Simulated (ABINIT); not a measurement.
PbIF (P4/nmm), treated twice.

```
Pb I F
1.0
     4.23740    0.00000    0.00000
     0.00000    4.23740    0.00000
     0.00000    0.00000    8.80000
Pb I F
2 2 2
Direct
  0.50000 0.00000 0.16392
  0.00000 0.50000 0.83608
  0.50000 0.00000 0.66297
  0.00000 0.50000 0.33703
  0.00000 0.00000 0.00000
  0.50000 0.50000 0.00000
```

The cell and positions come from the Crystallography Open Database and are kept as given unless a step says otherwise. Spin-orbit coupling is left out unless a run names it.

The first (ABINIT, G0W0 on LDA, norm-conserving files, 2×2×1 mesh, 150 bands, screening to 106.1 eV, Godby-Needs plasmon pole) moved the gap on the mesh from 2.30 eV to 4.02 eV.

**Question.** What gap does the second give (ABINIT, evGW0 on LDA, norm-conserving files, 2×2×1 mesh, 150 bands, screening to 106.1 eV, Godby-Needs plasmon pole, carried to self-consistency)?

4.26 eV, that is +0.25 eV from the first. Updating the levels in G widens the gap a little.

A denser mesh or path gives a starting gap of 1.56 eV: the GW mesh misses a band edge, so its gaps are not the fundamental one.

The 2×2×1 mesh is coarse for this cell, which bears on the long-range parts of exchange and screening.

Measured cost of this study's runs, whether or not they are used above (ABINIT, LDA, PbIF, 6 atoms, cutoff 36 Ha), on shared hosts:

| run | k-mesh | bands | screening cutoff | frequencies | hardware | runs | wall time |
| --- | --- | --- | --- | --- | --- | --- | --- |
| SCF | 4×4×2 | – | – | – | 8 MPI ranks of AMD EPYC 9B14 (Zen 4) | 1 | 48 s |
| states at fixed density | 2×2×1 | 164 | – | – | 3 MPI ranks × 2 threads of AMD EPYC 9B14 (Zen 4) | 1 | 60 s |
| screening | 2×2×1 | 150 | 3.9 Ha | plasmon pole | 8 MPI ranks of AMD EPYC 9B14 (Zen 4) | 1 | 24 s |
| G0W0 self-energy | 2×2×1 | 150 | 3.9 Ha | plasmon pole | 8 MPI ranks of AMD EPYC 9B14 (Zen 4) | 1 | 7.6 s |
| evGW0 self-energy, one cycle | 2×2×1 | 150 | 3.9 Ha | plasmon pole | 8 MPI ranks of AMD EPYC 9B14 (Zen 4) | 4 | 39 to 40 s each |

Each time is that of one step. Some steps read the files of earlier runs, which need not all be listed here.

[Paths, hosts, dates, memory and timing lines, banners, echoed tables and standing remarks are left out of the program output.]

[Logs are printed without paths, hosts, clocks, repeated set-up lines and the standing remarks that a program may print on its own settings, such as how far it seeks lower states.]

[Runs of the session that timed out or met a known fault of the program may be left out.]

[Hosts, paths, dates, database ids (printed as entryN), source tags and the programs' standing remarks are cut or masked in the printed files.]

[G0W0 gaps are taken among the corrected bands and points alone; a level outside them can change the order at an edge.]

[Where the unnamed code stands beside ABINIT at settings called matched, ABINIT's density can come from a denser mesh and the files from another edition; pairs whose starting gaps differed by over 0.03 eV were left out, so agreement reads better than it is.]
